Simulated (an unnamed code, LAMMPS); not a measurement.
# Glassy CaAl2Si6O16 (125 atoms): from LDA to hybrid functionals

Wanted: a ladder of functionals for glassy CaAl2Si6O16 (125 atoms) at one geometry.

Method: Kohn-Sham DFT, PBE, PAW (set soft_2), plane waves, in the unnamed code.

**What experiment says.** A Ca0.125Al0.25Si0.75O2 glass plate was measured by high-energy x-ray diffraction at 20 K and the Ca-O distance was fitted in the PDF (“Polyhedral units and network connectivity in calcium aluminosilicate glasses from high-energy x-ray diffraction”, 2000, arxiv:cond-mat/0007490): nearest Ca–O distance 2.32 Å; number of O about Ca 5.3.

## Step 1: Set-up

The cell holds 125 atoms: 10 Al, 5 Ca, 80 O and 30 Si. Its edges and angles: a = 11.753 Å, b = 11.753 Å, c = 11.753 Å, α = 90.0°, β = 90.0°, γ = 90.0°. 125 atoms (10 Al, 5 Ca, 80 O, 30 Si) placed at random at 2.61 g/cm³, melted at 4500 K for 20 ps at fixed volume with the Morse and Coulomb pair potential with partial charges (Pedone, Malavasi, Menziani, Cormack and Segre, J. Phys. Chem. B 110, 11780 (2006)). Quenched from 4500 K to 300 K at 10 K/ps and fixed volume, held 20 ps at zero pressure.

Before any run, some limits are plain. The quench rate of 10 K/ps is orders of magnitude faster than experiment, which tends to freeze in extra defects. The starting topology of bonds comes from the classical model, and needn't be the one that DFT or experiment would give. The Brillouin zone is sampled at Γ only, in a cell whose shortest periodic width is 12 Å.

## Step 2: The classical run that made the cell

A classical potential makes the cell, at a small fraction of what the same run would cost in DFT.

This step: classical MD, Morse and Coulomb pair potential with partial charges (Pedone, Malavasi, Menziani, Cormack and Segre, J. Phys. Chem. B 110, 11780 (2006)) (LAMMPS 22 Jul 2025 - Update 4).

The input, in.lmp:

```
# melt-quench of Al10Ca5O80Si30
units metal
atom_style charge
boundary p p p
region box block 0 11.8170 0 11.8170 0 11.8170
create_box 4 box
mass 1 26.9815   # Al
mass 2 40.0780   # Ca
mass 3 15.9990   # O
mass 4 28.0850   # Si
create_atoms 1 random 10 25586 NULL overlap 1.5 maxtry 2000
create_atoms 2 random 5 25593 NULL overlap 1.5 maxtry 2000
create_atoms 3 random 80 25600 NULL overlap 1.5 maxtry 2000
create_atoms 4 random 30 25607 NULL overlap 1.5 maxtry 2000
pair_style hybrid/overlay pedone 5.5 coul/long 8.0
pair_coeff * * coul/long
pair_coeff 1 3 pedone 0.361581 1.900442 2.164818 0.9   # Al-O
pair_coeff 2 3 pedone 0.030211 2.241334 2.923245 5   # Ca-O
pair_coeff 3 3 pedone 0.042395 1.379316 3.618701 22   # O-O
pair_coeff 3 4 pedone 0.340554 2.006700 2.100000 1   # Si-O
set type 1 charge 1.8
set type 2 charge 1.2
set type 3 charge -1.2
set type 4 charge 2.4
kspace_style pppm 1.0e-4
neigh_modify delay 0 every 1 check yes
thermo_style custom step time temp pe press density
thermo_modify norm yes
timestep 0.002
thermo 100
min_style cg
minimize 1e-4 1e-4 200 2000
reset_timestep 0
velocity all create 4500 25587 mom yes dist gaussian
# [... 11 lines left out ...]
fix md all nvt temp 4500 300 0.2
run 210000 post no
unfix md
thermo 3333
fix md all npt temp 300 300 0.2 iso 0 0 2
run 10000 post no
unfix md
write_dump all custom glass.dump id type xs ys zs modify sort id
```

Command:

```console
$ lmp -in in.lmp -log none -nocite
```

Numbers of over 12 decimals in the logs are rounded to 6 here.

What it wrote:

```text
LAMMPS (22 Jul 2025 - Update 4)
Created orthogonal box = (0 0 0) to (11.817 11.817 11.817)
Created 10 atoms
Created 5 atoms
Created 80 atoms
Created 30 atoms
PPPM initialization ...
  G vector (1/distance) = 0.37491746
  grid = 12 12 12
  estimated relative force accuracy = 8.9291765e-05
   Step          Time           Temp          PotEng         Press         Density
         0   0              0             -2.1859784      605761.18      2.6090081
        79   0.158          0             -15.887874      6758.1516      2.6090081
Loop for 79 steps with 125 atoms
Minimization stats:
  Stopping criterion = energy tolerance
  Energy initial, next-to-last, final =
     -2.18597844248132  -15.8863668282084  -15.8878740810044
  Force two-norm initial, final = 371.85918 2.7969677
  Iterations, force evaluations = 79 96
   Step          Time           Temp          PotEng         Press         Density
         0   0              4500          -15.887874      53445.18       2.6090081
       500   1              1912.8329     -15.65946      -3820.1927      2.6090081
      1000   2              1979.972      -15.731074      12715.213      2.6090081
Loop for 1000 steps with 125 atoms
   Step          Time           Temp          PotEng         Press         Density
      1000   2              1979.972      -15.731074      12715.213      2.6090081
      1666   3.332          5437.8641     -15.298937      73054.099      2.6090081
      3332   6.664          5088.1599     -15.218182      78402.793      2.6090081
      4998   9.996          4489.991      -15.287177     -1698.0455      2.6090081
      6664   13.328         4893.7368     -15.257512      30653.867      2.6090081
      8330   16.66          4273.8094     -15.287596      15620.143      2.6090081
      9996   19.992         4478.1684     -15.173179      47634.724      2.6090081
[... 1 line left out ...]
Loop for 10000 steps with 125 atoms
   Step          Time           Temp          PotEng         Press         Density
[... 12 lines left out ...]
Loop for 210000 steps with 125 atoms
   Step          Time           Temp          PotEng         Press         Density
[... 1 line left out ...]
    223311   446.622        298.7614      -16.057019     -18279.871      2.6060016
    226644   453.288        296.77513     -16.057969      323.9945       2.6230181
    229977   459.954        344.8129      -16.052563      9018.3903      2.6583406
    231000   462            351.34261     -16.06552       2907.4714      2.6520808
Loop for 10000 steps with 125 atoms
```

## Step 3: Plane-wave single point

The first run fixes the reference, at a cutoff of 420 eV.

The input, input.yaml:

```yaml
crystal:
  lattice:
    - [11.75268, 0.0, 0.0]
    - [0.0, 11.75268, 0.0]
    - [0.0, 0.0, 11.75268]
  atoms:
    - { symbol: Al, position: [0.90781, 0.77729, 0.95352] }
    - { symbol: Al, position: [0.71307, 0.62387, 0.61921] }
    - { symbol: Al, position: [0.58129, 0.25973, 0.78334] }
    - { symbol: Al, position: [0.8447, 0.79751, 0.49028] }
    - { symbol: Al, position: [0.99389, 0.44821, 0.94613] }
    - { symbol: Al, position: [0.33322, 0.2096, 0.88294] }
    - { symbol: Al, position: [0.24819, 0.54822, 0.99241] }
    - { symbol: Al, position: [0.87724, 0.48503, 0.74647] }
    - { symbol: Al, position: [0.35499, 0.48307, 0.34291] }
    - { symbol: Al, position: [0.10695, 0.50129, 0.43336] }
    - { symbol: Ca, position: [0.14692, 0.34185, 0.23187] }
    - { symbol: Ca, position: [0.81456, 0.90985, 0.16494] }
    - { symbol: Ca, position: [0.51524, 0.02373, 0.73512] }
    - { symbol: Ca, position: [0.3865, 0.79264, 0.87601] }
    - { symbol: Ca, position: [0.6835, 0.33692, 0.57919] }
    - { symbol: O, position: [0.49964, 0.3221, 0.67537] }
    - { symbol: O, position: [0.96484, 0.03909, 0.26982] }
    - { symbol: O, position: [0.39721, 0.86065, 0.06861] }
    - { symbol: O, position: [0.20091, 0.95576, 0.07896] }
    - { symbol: O, position: [0.18478, 0.21561, 0.38371] }
    - { symbol: O, position: [0.72699, 0.96114, 0.74992] }
    - { symbol: O, position: [0.42051, 0.58938, 0.40156] }
    - { symbol: O, position: [0.43869, 0.2858, 0.06941] }
    - { symbol: O, position: [0.13422, 0.69376, 0.69944] }
    - { symbol: O, position: [0.17422, 0.9152, 0.87222] }
    - { symbol: O, position: [0.8781, 0.70567, 0.07627] }
    - { symbol: O, position: [0.72152, 0.74151, 0.69414] }
    - { symbol: O, position: [0.40082, 0.71987, 0.64578] }
    - { symbol: O, position: [0.27787, 0.09716, 0.80503] }
    - { symbol: O, position: [0.36434, 0.49553, 0.64546] }
    - { symbol: O, position: [0.77064, 0.31877, 0.03446] }
    - { symbol: O, position: [0.33162, 0.91773, 0.70698] }
    [... 87 atom lines left out ...]
    - { symbol: Si, position: [0.52991, 0.14543, 0.3814] }
    - { symbol: Si, position: [0.78174, 0.08509, 0.76136] }
    - { symbol: Si, position: [0.73485, 0.42082, 0.95043] }
    - { symbol: Si, position: [0.59379, 0.89671, 0.46509] }
    - { symbol: Si, position: [0.93159, 0.15671, 0.20586] }
    - { symbol: Si, position: [0.69995, 0.83119, 0.78888] }
kpoints:
  mp_grid: { grid: [1, 1, 1] }
hamiltonian:
  xc: pbe
scf:
  occupations: { method: fixed }
output:
  forces: true
  stress: true
  populations: true
  dos:
    method: { smearing: { sigma: 0.08 } }
    de: 0.1
    projected: { site_lists: { Al: [Al], Ca: [Ca], O: [O], Si: [Si] } }
  eigenvalues: true
  write_density: true
  write_potential: true
  volumetric_format: npy
```

Command:

```console
$ dft run input.yaml --threads 6 --pin off --max-ram 102400MiB --backend cuda --events-out ev --progress --plain --runs-dir out
```

What it wrote:

```text
Engine: dft, x86_64-unknown-linux-gnu
Pseudopotentials: kind: paw
Pseudopotential: Al, paw, valence charge 3, recommended cutoff 420 eV (normal), Al.paw
Pseudopotential: Ca, paw, valence charge 10, recommended cutoff 420 eV (normal), Ca.paw
Pseudopotential: O, paw, valence charge 6, recommended cutoff 420 eV (normal), O.paw
Pseudopotential: Si, paw, valence charge 4, recommended cutoff 420 eV (normal), Si.paw
[... 5 lines on functional and potentials left out ...]
device memory: the entry about to start is reckoned to put 4.8 GiB on a device that reports 53.2 GiB free
GPU FFT provider: cuFFT
GPU libraries: cuBLAS 13.8.2, cuFFT 12.4.0, cuSOLVER 12.3.4
Crystal: 125 atoms, lattice volume = 1623.345 Å³
Basis set: ecut = 420 eV, 31559 PW (Γ), exchange–correlation on 160×160×160 points (8 copies of the dense FFT grid, shifted against one another)
Bands: 465, of which v1, the nominal top of the filled ones, is band 340 counted from 1 (339 counted from 0)
Symmetry: 1 space group operations
Space group: P1 (ITA 1), of the structure as read, at distance tolerance 1.2e-4 Å
k-points: 1
[... 9 lines on functional and potentials left out ...]
Initial density: superposition of atomic densities (neutral atoms: chi_scale 0, normalization atom), corrected by the library's trained network
Initial wavefunctions: pseudopotential atomic-orbital guess
GPU buffer pool allocated for 512000 grid points (all kernels)
GPU transforms: local potential and band sums: pruned to the plane-wave sphere, on 80×80×80
Functional: x = pbe(κ = 0.804, μ = 0.219515), c = pbe(β = 0.066725)
SCF iter   1: F=—  HF=-79066.816691 eV  |F-HF|=—  |Δ(HF+E_count)|=         —  Δρ=2.24e-3  dr2=1.08e-1  ethr=1.77e-3  ⟨swp⟩=6.0  Hψ=1829  notcnv=0  defer=123
preconditioner: auto → Resta (q_TF=auto, 2.360 Å⁻¹)  ε∞=3.2  [insulator: Δε(μ)=3.645 eV  Ē_g=16.232 eV  n_scr=364 (ndim 8)  ℏωp=23.9 eV  f_vac=0.127  ε∞_Penn≈3.2]
SCF iter   2: F=—  HF=-79066.821054 eV  |F-HF|=—  |Δ(HF+E_count)|=   4.36e-3  Δρ=1.16e-3  dr2=2.60e-2  ethr=1.58e-5  ⟨swp⟩=4.0  Hψ=781  notcnv=0  defer=123
SCF iter   3: F=—  HF=-79066.824225 eV  |F-HF|=—  |Δ(HF+E_count)|=   3.17e-3  Δρ=5.01e-4  dr2=6.71e-3  ethr=3.82e-6  ⟨swp⟩=3.0  Hψ=600  notcnv=0  defer=123
SCF iter   4: F=—  HF=-79066.822965 eV  |F-HF|=—  |Δ(HF+E_count)|=   1.26e-3  Δρ=1.85e-4  dr2=6.10e-4  ethr=9.87e-7  ⟨swp⟩=2.0  Hψ=600  notcnv=0  defer=123
SCF iter   5: F=—  HF=-79066.823017 eV  |F-HF|=—  |Δ(HF+E_count)|=   5.21e-5  Δρ=1.12e-4  dr2=1.78e-4  ethr=8.96e-8  ⟨swp⟩=2.0  Hψ=661  notcnv=0  defer=123
SCF iter   6: F=—  HF=-79066.823026 eV  |F-HF|=—  |Δ(HF+E_count)|=   8.59e-6  Δρ=3.04e-5  dr2=1.43e-5  ethr=2.61e-8  ⟨swp⟩=2.0  Hψ=596  notcnv=0  defer=122
SCF iter   7: F=—  HF=-79066.823791 eV  |F-HF|=—  |Δ(HF+E_count)|=   7.66e-4  Δρ=1.33e-5  dr2=2.46e-6  ethr=2.10e-9  ⟨swp⟩=2.0  Hψ=805  notcnv=0  defer=122
SCF iter   8: F=—  HF=-79066.823793 eV  |F-HF|=—  |Δ(HF+E_count)|=   1.62e-6  Δρ=6.92e-6  dr2=6.81e-7  ethr=3.62e-10  ⟨swp⟩=2.0  Hψ=602  notcnv=0  defer=122
SCF iter   9: F=-79066.823793 eV  HF=-79066.823793 eV  |F-HF|=1.73e-8  |Δ(HF+E_count)|=   1.90e-7  Δρ=1.67e-6  dr2=4.16e-8  ethr=1.47e-11  ⟨swp⟩=23.0  Hψ=4912  notcnv=0
SCF 1 converged in 9 iterations: F = -79066.823793 eV  dr2 = 4.16e-8
  greatest PAW one-centre occupation: 0.995 electrons in one spin orbital (limit 2), on the Ca atom at site 13 (counted from 0), in its partial waves of l = 0
SCF converged after 9 iterations
Free energy (F): -79066.823793 eV
Harris-Foulkes:  -79066.823793 eV  (|F-HF|=1.73e-8)
Internal energy: -79066.823793 eV  (E = F + TS)
E sigma→0 (E₀):  -79066.823793 eV
Fermi energy:    4.441766 eV
--- Per-component energies (eV) ---
  E_band       = -3154.322394
  E_kinetic    = 17331.943945
  E_local      = -44626.426590  (includes V_loc(G=0)·N_el)
  E_nonlocal   = 4999.179426
  E_hartree    = 16363.805028
  E_xc         = -8726.245856
  E_vxc        = -10191.518852  (∫ρ·V_xc dr)
  E_paw        = -37086.693393  (= ΣΔE_a)
  E_vpaw       = -3395.318007  (= ΣTr[D̂ρ^β])
  E_aug_tail   = 0.205577  (compensation charges beyond the density's cutoff)
  E_ewald      = -27322.591931
  E_smearing   = -0.000000  (= −TS)
  E_closure    = -0.000000  (closes the sum)
  Σ components = -79066.823793   (vs F -79066.823793, Δ=0.00e0)
--- Forces (eV/Å), atoms counted from 1 ---
  atom   1  Al     2.91893634    -1.56761554    -1.12304182
  atom   2  Al    -1.03389951    -1.44012252    -1.71370412
  atom   3  Al    -0.55188279     0.96966751     0.61236243
  atom   4  Al     0.28653085    -0.87763548     0.33124206
  atom   5  Al    -0.48377210     1.73779877     1.07208126
  atom   6  Al     0.34406195     1.36097409    -0.80202064
  atom   7  Al    -1.14926461     0.88013954     0.02084794
  atom   8  Al     0.93094355     0.67889766    -2.49849340
  atom   9  Al    -0.03090451    -1.50276660    -2.44439650
  atom  10  Al    -0.68230979     0.14481703     3.39422843
  atom  11  Ca     0.05598329    -0.49745444     0.67781093
  atom  12  Ca    -0.91683947    -0.96479718    -0.02131482
  atom  13  Ca     0.47697577     0.06370911     0.62479335
  atom  14  Ca     0.55872411     0.30547240     0.13961745
[...]
atom 124  Si     1.59438719     1.29655178     0.15165427
  atom 125  Si    -0.61617738     0.56135862     1.11593350
  max |Σ_I F_I| component: 7.22e-5 eV/Å
--- Stress (GPa, compression-positive) ---
        5.873709       0.811696       0.876192
        0.811690       9.916652       0.275811
        0.876192       0.275808       6.354978
  P = ⅓ Tr σ = 7.3818 GPa (73.818 kbar)
--- Band table (eV) ---
  k-point 0: bands = ["-36.3429", "-35.8664", "-35.4459", "-35.2094", [... 449 levels ...], "13.8875", "13.9259", "13.9434", "13.9656", "13.9802", "14.0054", "14.0748", "14.0842", "14.0973", "14.1703", "14.2071", "14.2186"]
--- Löwdin populations: 125 sites ---
  site symbol       q [e]
     0     Al      1.6589
     1     Al      1.6406
     2     Al      1.7851
[...]
124     Si      2.2535
  spilling = 0.012717 (of n_electrons = 680.000000)
```

Wall time 3.8 s (1 × NVIDIA H100 80GB HBM3 with 6 threads of AMD EPYC 7R13 (Zen 3), shared host); peak memory 1.2 GiB.

In the SCF lines HF is the Harris–Foulkes energy and dr2 the Hartree energy of the density residual, in eV; the loop may stop once dr2 is under the threshold and the program's other checks hold. Hψ counts applications of the Hamiltonian.

That memory is the host's; the program planned up to 4.8 GiB on the GPU.

Numbers from this run:

```yaml
free_energy: -79066.8238 eV
free_energy_per_atom: -632.5346 eV/atom
scf_cycles: 9
pressure: 7.382 GPa
r_m_s_force_component: 1.221 eV/Å
longest_force: 5.769 eV/Å
fermi_energy: 4.442 eV
spacing_of_highest_filled_and_lowest_empty_level: 3.451 eV
spilling_of_the_projection: 0.01272
```

The r.m.s. force component of 1.2 eV/Å and the pressure of 7.4 GPa set the scale for the differences below.

(Part 1 of 4 ends here.)

[Logs are printed without paths, hosts, clocks, repeated set-up lines and the standing remarks that a program may print on its own settings, such as how far it seeks lower states.]

[Hosts, paths, dates, database ids (printed as entryN), source tags and the programs' standing remarks are cut or masked in the printed files.]
